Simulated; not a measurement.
# AlN (F-43m) under biaxial strain in the (111) plane

Aim: how do the optical modes of AlN (F-43m) shift and split under this strain?

Method: DFT PBE, scalar-relativistic, plane waves, PAW; PAW set soft_1.

### Step 1. Set-up

Symmetry: F-43m, No. 216, cubic system. Conventional cell: a = 4.368 Å, b = 4.368 Å, c = 4.368 Å, α = 90.00°, β = 90.00°, γ = 90.00°. N has 4 Al at 1.89 Å nearest. Nearest to Al lie 4 N at 1.89 Å. Farther neighbours and most contacts between anions are not listed.

### Step 2. Relaxation

The cell and atoms are relaxed, since residual forces and stress would shift the frequencies.

input.yaml reads:

```yaml
crystal:
  lattice:
    - [0.0, 2.1839935596, 2.1839935596]
    - [2.1839935596, 0.0, 2.1839935596]
    - [2.1839935596, 2.1839935596, 0.0]
  atoms:
    - { symbol: "N", position: [0.25, 0.25, 0.25] }
    - { symbol: Al, position: [0.0, 0.0, 0.0] }
kpoints:
  mp_grid: { grid: [10, 10, 10] }
hamiltonian:
  xc: pbe
  pseudopotentials: { kind: paw, paw: { folder: soft_1 } }
scf:
  occupations: { method: gaussian, width: 0.02 }
output:
  forces: true
  stress: true
  eigenvalues: true
relax:
  adjacent_minimum: "off"
  f_tol: 0.005
  max_steps: 80
  cell: { stress_tol: 0.05 }
```

Launch:

```sh
dft run input.yaml --threads 4 --pin off --max-ram 10240MiB --backend cpu --events-out ev --progress --plain --runs-dir out
```

Numbers of over 12 decimals in the logs are rounded to 6 here.

Log:

```text
Engine: dft, aarch64-unknown-linux-gnu
Pseudopotentials: kind: paw
Pseudopotential: N, paw, valence charge 5, recommended cutoff 420 eV (normal), soft_1/N.paw
Pseudopotential: Al, paw, valence charge 3, recommended cutoff 420 eV (normal), soft_1/Al.paw
Functional definition: PBE
  parameter kappa = 0.804
  parameter beta = 0.066725
  exchange = pbe_x(kappa = kappa, mu = beta*pi^2/3)
  correlation = pbe_c(beta = beta)
Crystal: 2 atoms, lattice volume = 20.835 Å³
Basis set: ecut = 420 eV, 411 PW (Γ), exchange–correlation on 48×48×48 points (8 copies of the dense FFT grid, shifted against one another)
Bands: 8, of which v1, the nominal top of the filled ones, is band 4 counted from 1 (3 counted from 0)
Symmetry: 24 space group operations
Space group: F-43m (ITA 216), of the structure as read, at distance tolerance 2.8e-5 Å
k-points: 47 of 1000 (time reversal used)
Non-local potential: N, projectors of the file, l = 0: 2, l = 1: 2, l = 2: 1
Non-local potential: Al, projectors of the file, l = 0: 2, l = 1: 2, l = 2: 1
PAW form: soft (Blöchl's): semilocal exchange-correlation on the pseudo side does not see the compensation charge
PAW one-centre angular grid: N, 110 points (default); XC on 64 Gauss nodes
PAW one-centre angular grid: Al, 110 points (default); XC on 64 Gauss nodes
Initial density: superposition of atomic densities (chi_scale 0.1, normalization cell, long waves kept (reshape's long-wave potential 0.00 eV rms))
Initial wavefunctions: pseudopotential atomic-orbital guess
Functional: x = pbe(κ = 0.804, μ = 0.219515), c = pbe(β = 0.066725)
SCF iter   1: F=—  HF=-925.659203 eV  |F-HF|=—  |Δ(HF+E_count)|=         —  Δρ=1.39e-1  dr2=4.93e0  ethr=3.10e-3  ⟨swp⟩=4.4  Hψ=2712  notcnv=0
preconditioner: auto → none  [insulator: Δε(μ)=5.460 eV  Ē_g=16.565 eV  σ=0.020 eV  W_gap=1.00  n_scr=0 (ndim 8)  ℏωp=23.0 eV  f_vac=0.000  D(μ)=0.00/eV (n_scr^D=0)  ε∞_Penn≈2.9]
SCF iter   2: F=—  HF=-924.427861 eV  |F-HF|=—  |Δ(HF+E_count)|=    1.23e0  Δρ=7.75e-2  dr2=7.48e-1  ethr=3.10e-3  ⟨swp⟩=3.1  Hψ=1262  notcnv=0
SCF iter   3: F=—  HF=-924.216496 eV  |F-HF|=—  |Δ(HF+E_count)|=   2.11e-1  Δρ=2.34e-2  dr2=5.67e-2  ethr=3.10e-3  ⟨swp⟩=2.4  Hψ=919  notcnv=0
SCF iter   4: F=—  HF=-924.209574 eV  |F-HF|=—  |Δ(HF+E_count)|=   6.92e-3  Δρ=1.50e-3  dr2=2.56e-4  ethr=7.09e-4  ⟨swp⟩=2.0  Hψ=604  notcnv=0
SCF iter   5: F=—  HF=-924.209493 eV  |F-HF|=—  |Δ(HF+E_count)|=   8.10e-5  Δρ=4.15e-4  dr2=9.63e-6  ethr=3.20e-6  ⟨swp⟩=2.8  Hψ=559  notcnv=0
SCF iter   6: F=—  HF=-924.209469 eV  |F-HF|=—  |Δ(HF+E_count)|=   2.43e-5  Δρ=3.36e-5  dr2=1.47e-7  ethr=1.20e-7  ⟨swp⟩=2.0  Hψ=564  notcnv=0
SCF iter   7: F=-924.209469 eV  HF=-924.209469 eV  |F-HF|=3.40e-9  |Δ(HF+E_count)|=   5.94e-8  Δρ=4.49e-6  dr2=2.59e-9  ethr=1.25e-9  ⟨swp⟩=4.9  Hψ=1788  notcnv=0
SCF 1 converged in 7 iterations: F = -924.209469 eV  dr2 = 2.59e-9
  greatest PAW one-centre occupation: 0.790 electrons in one spin orbital (limit 2), on the N atom at site 0 (counted from 0), in its partial waves of l = 0
relax step   1: F+E_penalty+E_count = -924.20946889 eV  Δ(F+E_penalty+E_count) = +0.000e0 eV  max|allowed force component| = 1.989e-16 eV/Å  Δτ_max = 0.0000 Å  P = +4.777 GPa  Ω = 20.835 Å³  (7 SCF iters, dr2 threshold 1.00e-7 eV, accepted)
Crystal: 2 atoms, lattice volume = 21.077 Å³
Initial density: handed on by an earlier stage of this run
Initial wavefunctions: those handed on with the density
iter 1 solved again at ethr=2.16e-5 eV; its pass at ethr=3.10e-3 eV (dr2=1.73e-3 eV) is discarded
SCF iter   1: F=—  HF=-924.214985 eV  |F-HF|=—  |Δ(HF+E_count)|=         —  Δρ=2.67e-3  dr2=1.73e-3  ethr=2.16e-5  ⟨swp⟩=1.0  Hψ=3130  notcnv=0
preconditioner: auto → none  [insulator: Δε(μ)=3.281 eV  Ē_g=15.273 eV  σ=0.020 eV  W_gap=1.00  n_scr=0 (ndim 8)  ℏωp=22.9 eV  f_vac=0.000  D(μ)=0.00/eV (n_scr^D=0)  ε∞_Penn≈3.2]
SCF iter   2: F=—  HF=-924.214545 eV  |F-HF|=—  |Δ(HF+E_count)|=   4.40e-4  Δρ=1.24e-3  dr2=2.26e-4  ethr=2.16e-5  ⟨swp⟩=2.2  Hψ=715  notcnv=0
SCF iter   3: F=—  HF=-924.214473 eV  |F-HF|=—  |Δ(HF+E_count)|=   7.13e-5  Δρ=2.55e-4  dr2=9.66e-6  ethr=2.83e-6  ⟨swp⟩=2.6  Hψ=541  notcnv=0
SCF iter   4: F=—  HF=-924.214445 eV  |F-HF|=—  |Δ(HF+E_count)|=   2.80e-5  Δρ=2.07e-5  dr2=4.48e-8  ethr=2.50e-9  ⟨swp⟩=3.1  Hψ=1587  notcnv=0
SCF iter   5: F=-924.214445 eV  HF=-924.214445 eV  |F-HF|=6.15e-10  |Δ(HF+E_count)|=   4.16e-8  Δρ=1.91e-6  dr2=4.43e-10  ethr=5.60e-10  ⟨swp⟩=1.4  Hψ=1183  notcnv=0
SCF 2 converged in 5 iterations: F = -924.214445 eV  dr2 = 4.43e-10
  greatest PAW one-centre occupation: 0.789 electrons in one spin orbital (limit 2), on the N atom at site 0 (counted from 0), in its partial waves of l = 0
relax step   2: F+E_penalty+E_count = -924.21444547 eV  Δ(F+E_penalty+E_count) = -4.977e-3 eV  max|allowed force component| = 6.014e-17 eV/Å  Δτ_max = 0.0000 Å  P = +2.337 GPa  Ω = 21.077 Å³  energy of the carried Pulay correction = -3.999e-4 eV  (5 SCF iters, dr2 threshold 2.00e-7 eV, accepted)
Crystal: 2 atoms, lattice volume = 21.315 Å³
iter 1 solved again at ethr=2.00e-5 eV; its pass at ethr=3.10e-3 eV (dr2=1.60e-3 eV) is discarded
SCF iter   1: F=—  HF=-924.216327 eV  |F-HF|=—  |Δ(HF+E_count)|=         —  Δρ=2.54e-3  dr2=1.61e-3  ethr=2.00e-5  ⟨swp⟩=1.0  Hψ=3099  notcnv=0
preconditioner: auto → none  [insulator: Δε(μ)=3.276 eV  Ē_g=15.165 eV  σ=0.020 eV  W_gap=1.00  n_scr=0 (ndim 8)  ℏωp=22.7 eV  f_vac=0.000  D(μ)=0.00/eV (n_scr^D=0)  ε∞_Penn≈3.3]
SCF iter   2: F=—  HF=-924.215925 eV  |F-HF|=—  |Δ(HF+E_count)|=   4.02e-4  Δρ=1.21e-3  dr2=2.18e-4  ethr=2.00e-5  ⟨swp⟩=2.2  Hψ=714  notcnv=0
SCF iter   3: F=—  HF=-924.215857 eV  |F-HF|=—  |Δ(HF+E_count)|=   6.85e-5  Δρ=2.46e-4  dr2=9.25e-6  ethr=2.72e-6  ⟨swp⟩=2.6  Hψ=541  notcnv=0
SCF iter   4: F=—  HF=-924.215831 eV  |F-HF|=—  |Δ(HF+E_count)|=   2.57e-5  Δρ=1.98e-5  dr2=4.19e-8  ethr=2.50e-9  ⟨swp⟩=3.0  Hψ=1563  notcnv=0
SCF iter   5: F=-924.215831 eV  HF=-924.215831 eV  |F-HF|=6.14e-10  |Δ(HF+E_count)|=   4.08e-8  Δρ=1.87e-6  dr2=4.37e-10  ethr=5.24e-10  ⟨swp⟩=1.4  Hψ=1182  notcnv=0
SCF 3 converged in 5 iterations: F = -924.215831 eV  dr2 = 4.37e-10
  greatest PAW one-centre occupation: 0.788 electrons in one spin orbital (limit 2), on the N atom at site 0 (counted from 0), in its partial waves of l = 0
relax step   3: F+E_penalty+E_count = -924.21583132 eV  Δ(F+E_penalty+E_count) = -1.386e-3 eV  max|allowed force component| = 1.226e-16 eV/Å  Δτ_max = 0.0000 Å  P = +0.071 GPa  Ω = 21.315 Å³  energy of the carried Pulay correction = -7.872e-4 eV  (5 SCF iters, dr2 threshold 2.00e-7 eV, accepted)
[...]
relax step   4: F+E_penalty+E_count = -924.21582084 eV  Δ(F+E_penalty+E_count) = +1.048e-5 eV  max|allowed force component| = 1.272e-16 eV/Å  Δτ_max = 0.0000 Å  P = +0.002 GPa  Ω = 21.323 Å³  energy of the carried Pulay correction = -7.994e-4 eV  (3 SCF iters, dr2 threshold 1.25e-8 eV, accepted)
[...]
relax step   5: F+E_penalty+E_count = -924.21673832 eV  Δ(F+E_penalty+E_count) = -9.175e-4 eV  max|allowed force component| = 1.411e-16 eV/Å  Δτ_max = 0.0000 Å  P = +0.089 GPa  Ω = 21.323 Å³  stress off target by 8.86e-2 GPa  SCF on the basis re-selected at this cell (its energy is not comparable with the rows above)  (6 SCF iters)
[...]
relax step   6: F+E_penalty+E_count = -924.21672523 eV  Δ(F+E_penalty+E_count) = +1.309e-5 eV  max|allowed force component| = 1.180e-16 eV/Å  Δτ_max = 0.0000 Å  P = +0.001 GPa  Ω = 21.333 Å³  energy of the carried Pulay correction = -1.576e-5 eV  (3 SCF iters, dr2 threshold 1.96e-8 eV, accepted)
iter 1 solved again at ethr=6.24e-8 eV; its pass at ethr=3.10e-3 eV (dr2=4.99e-6 eV) is discarded
SCF iter   1: F=—  HF=-924.216823 eV  |F-HF|=—  |Δ(HF+E_count)|=         —  Δρ=1.50e-5  dr2=1.93e-8  ethr=6.24e-8  ⟨swp⟩=2.9  Hψ=3855  notcnv=0
preconditioner: auto → none  [insulator: Δε(μ)=3.311 eV  Ē_g=15.174 eV  σ=0.020 eV  W_gap=1.00  n_scr=0 (ndim 8)  ℏωp=22.7 eV  f_vac=0.000  D(μ)=0.00/eV (n_scr^D=0)  ε∞_Penn≈3.2]
SCF iter   2: F=—  HF=-924.216798 eV  |F-HF|=—  |Δ(HF+E_count)|=   2.45e-5  Δρ=6.57e-6  dr2=5.29e-9  ethr=2.41e-10  ⟨swp⟩=2.0  Hψ=564  notcnv=0
SCF iter   3: F=—  HF=-924.216798 eV  |F-HF|=—  |Δ(HF+E_count)|=   2.27e-9  Δρ=4.80e-6  dr2=4.00e-9  ethr=6.61e-11  ⟨swp⟩=2.0  Hψ=546  notcnv=0
SCF iter   4: F=—  HF=-924.216798 eV  |F-HF|=—  |Δ(HF+E_count)|=   1.15e-9  Δρ=5.78e-7  dr2=4.06e-11  ethr=5.00e-11  ⟨swp⟩=2.4  Hψ=541  notcnv=0
SCF iter   5: F=-924.216798 eV  HF=-924.216798 eV  |F-HF|=2.61e-12  |Δ(HF+E_count)|=  2.00e-11  Δρ=1.27e-7  dr2=1.44e-12  ethr=1.00e-12  ⟨swp⟩=5.0  Hψ=1273  notcnv=0
SCF 7 converged in 5 iterations: F = -924.216798 eV  dr2 = 1.44e-12
relax step   7: F+E_penalty+E_count = -924.21679826 eV  Δ(F+E_penalty+E_count) = -7.303e-5 eV  max|allowed force component| = 1.041e-16 eV/Å  Δτ_max = 0.0000 Å  P = +0.002 GPa  Ω = 21.333 Å³  stress off target by 1.86e-3 GPa  SCF on the basis re-selected at this cell (its energy is not comparable with the rows above)  (5 SCF iters)
basis re-selected at this cell: Δ(F+E_penalty+E_count) = -7.303e-5 eV, ΔP = +0.001 GPa vs the last step (what re-selecting the basis moved, of the pressure what is left beyond the Pulay correction that the steps carried, after the strain that the cell walked since its last selection, with what the two solves' SCF thresholds leave and, on support functions, any second-order correction that the steps lacked; it is no m [...]
SCF converged after 5 iterations
Free energy (F): -924.216798 eV
Harris-Foulkes:  -924.216798 eV  (|F-HF|=2.61e-12)
Internal energy: -924.216798 eV  (E = F + TS)
E sigma→0 (E₀):  -924.216798 eV
Fermi energy:    8.374594 eV
--- Per-component energies (eV) ---
  E_band       = 13.722957
  E_kinetic    = 155.713856
  E_local      = -211.344865  (includes V_loc(G=0)·N_el)
  E_nonlocal   = 44.471343
  E_hartree    = 77.731775
  E_xc         = -98.764168
  E_vxc        = -106.612090  (∫ρ·V_xc dr)
  E_paw        = -597.748315  (= ΣΔE_a)
  E_vpaw       = -23.969673  (= ΣTr[D̂ρ^β])
  E_aug_tail   = 0.000843  (compensation charges beyond the density's cutoff)
  E_ewald      = -294.277267
  E_smearing   = -0.000000  (= −TS)
  E_closure    = 0.000000  (closes the sum)
  Σ components = -924.216798   (vs F -924.216798, Δ=0.00e0)
--- Forces (eV/Å), atoms counted from 1 ---
  atom   1  N      0.00000000     0.00000000     0.00000000
  atom   2  Al     0.00000000    -0.00000000    -0.00000000
  max |Σ_I F_I| component: 8.79e-17 eV/Å
--- Stress (GPa, compression-positive) ---
        0.001857       0.000000       0.000000
        0.000000       0.001857       0.000000
        0.000000       0.000000       0.001857
  P = ⅓ Tr σ = 0.0019 GPa (0.019 kbar)
--- Band table (eV; the first three rows and the last of 47) ---
  k-point 0: bands = ["-8.1097", "6.7189", "6.7189", "6.7189", "10.6994", "19.0659", "19.0659", "19.0659"]
  k-point 1: bands = ["-7.9678", "5.9082", "6.6679", "6.6679", "11.3684", "18.6778", "19.1953", "19.1953"]
  k-point 2: bands = ["-7.5644", "4.3264", "6.5409", "6.5409", "12.4970", "17.8824", "19.1352", "19.1352"]
  k-point 46: bands = ["-5.4784", "2.7029", "3.6875", "4.1568", "12.3864", "17.4063", "18.8659", "19.0645"]
--- Relaxed structure (5 steps of the walk, 5 accepted, 2 SCFs on fresh bases) ---
  F+E_penalty+E_count = -924.21679826 eV   max|allowed force component| = 1.041e-16 eV/Å   (the final SCF, on the basis selected at the relaxed cell)
  cell:  # Å, volume = 21.3326 Å³
    - [0, 2.201258, 2.201258]
    - [2.201258, 0, 2.201258]
    - [2.201258, 2.201258, 0]
  atoms:
    - { symbol: N, position: [0.25, 0.25, 0.25] }
    - { symbol: Al, position: [0, 0, 0] }
```

It took 2.1 s on 4 threads of Arm Neoverse V2, shared host; peak memory 0.32 GiB.

Relaxation path:

| step | energy less that of the first step (eV) | largest force component (eV/Å) | pressure (GPa) | volume (Å³) |
| --- | --- | --- | --- | --- |
| 1 | 0.0000 | 0.0000 | 4.78 | 20.83 |
| 2 | -0.0050 | 0.0000 | 2.34 | 21.08 |
| 3 | -0.0064 | 0.0000 | 0.07 | 21.32 |
| 4 | -0.0064 | 0.0000 | 0.00 | 21.32 |
| 5* | -0.0073 | 0.0000 | 0.09 | 21.32 |
| 6 | -0.0073 | 0.0000 | 0.00 | 21.33 |
| 7* | -0.0073 | 0.0000 | 0.00 | 21.33 |

Relaxation steps marked * repeat the geometry before them on a plane-wave basis chosen anew for their cell, so energy and pressure can jump there.

Forces are held to the 24 operations that the run works with; a distortion that breaks them can't arise in this run.

| conventional cell, symmetrised | before | after | change |
| --- | --- | --- | --- |
| a (Å) | 4.368 | 4.403 | +0.8 % |
| b (Å) | 4.368 | 4.403 | +0.8 % |
| c (Å) | 4.368 | 4.403 | +0.8 % |
| volume (Å³/atom) | 10.42 | 10.67 | +2.4 % |

Final coordinates:

```xyz
2
Lattice="0.0000 2.2013 2.2013 2.2013 0.0000 2.2013 2.2013 2.2013 0.0000" Properties=species:S:1:pos:R:3 pbc="T T T"
N     1.1006    1.1006    1.1006
Al    0.0000    0.0000    0.0000
```

Numbers from this step:

* pressure: 0.001857 GPa
* gap on the k-mesh: 3.311 eV
* volume per atom: 10.67 Å³

In this step the volume went from 10.42 to 10.67 Å³/atom.

### Step 3. Tight relaxation

Phonons need small forces and stress, so the relaxation is finished with tight tolerances on 12×12×12 k points.

input.yaml, the sections that differ from step 2:

```yaml
crystal:
  lattice:
    - [0.0, 2.2012582252, 2.2012582252]
    - [2.2012582252, 0.0, 2.2012582252]
    - [2.2012582252, 2.2012582252, 0.0]
  atoms:
    - { symbol: "N", position: [0.25, 0.25, 0.25] }
    - { symbol: Al, position: [0.0, 0.0, 0.0] }
kpoints:
  mp_grid: { grid: [12, 12, 12] }
scf:
  occupations: { method: fixed }
relax:
  adjacent_minimum: "off"
  f_tol: 0.001
  max_steps: 60
  cell: { stress_tol: 0.01 }
# hamiltonian, output: as in step 2
```

Log:

```text
[...]
Crystal: 2 atoms, lattice volume = 21.333 Å³
Basis set: ecut = 420 eV, 411 PW (Γ), exchange–correlation on 48×48×48 points (8 copies of the dense FFT grid, shifted against one another)
Bands: 8, of which v1, the nominal top of the filled ones, is band 4 counted from 1 (3 counted from 0)
Symmetry: 24 space group operations
[...]
k-points: 72 of 1728 (time reversal used)
[...]
P = ⅓ Tr σ = -0.0006 GPa (-0.006 kbar)
--- Band table (eV; the first three rows and the last of 72) ---
[...]
--- Relaxed structure (1 steps of the walk, 1 accepted, 1 SCFs on fresh bases) ---
[...]
cell:  # Å, volume = 21.3326 Å³
    - [0.0, 2.2012582252, 2.2012582252]
    - [2.2012582252, 0.0, 2.2012582252]
    - [2.2012582252, 2.2012582252, 0.0]
  atoms:
    - { symbol: N, position: [0.25, 0.25, 0.25] }
    - { symbol: Al, position: [0.0, 0.0, 0.0] }
[key lines of the parts left out:]
SCF converged after 6 iterations
Free energy (F): -924.216748 eV
Fermi energy:    6.718832 eV
```

Elapsed: 0.93 s, on 4 threads; peak memory 0.33 GiB; 3.3 s of CPU time.

Little changed from the start: no atom moved by 0.005 Å and no cell edge by 0.1 %.

This step gave:

```
pressure : -6.41e-4 GPa
```

The forces vanish by symmetry and the pressure is -0.001 GPa, within the tolerances set. The cell now holds 10.67 Å³/atom.

(Part 1 of 3 ends here.)

[Logs are printed without paths, hosts, clocks, repeated set-up lines and the standing remarks that a program may print on its own settings, such as how far it seeks lower states.]

[Hosts, paths, dates, database ids (printed as entryN), source tags and the programs' standing remarks are cut or masked in the printed files.]
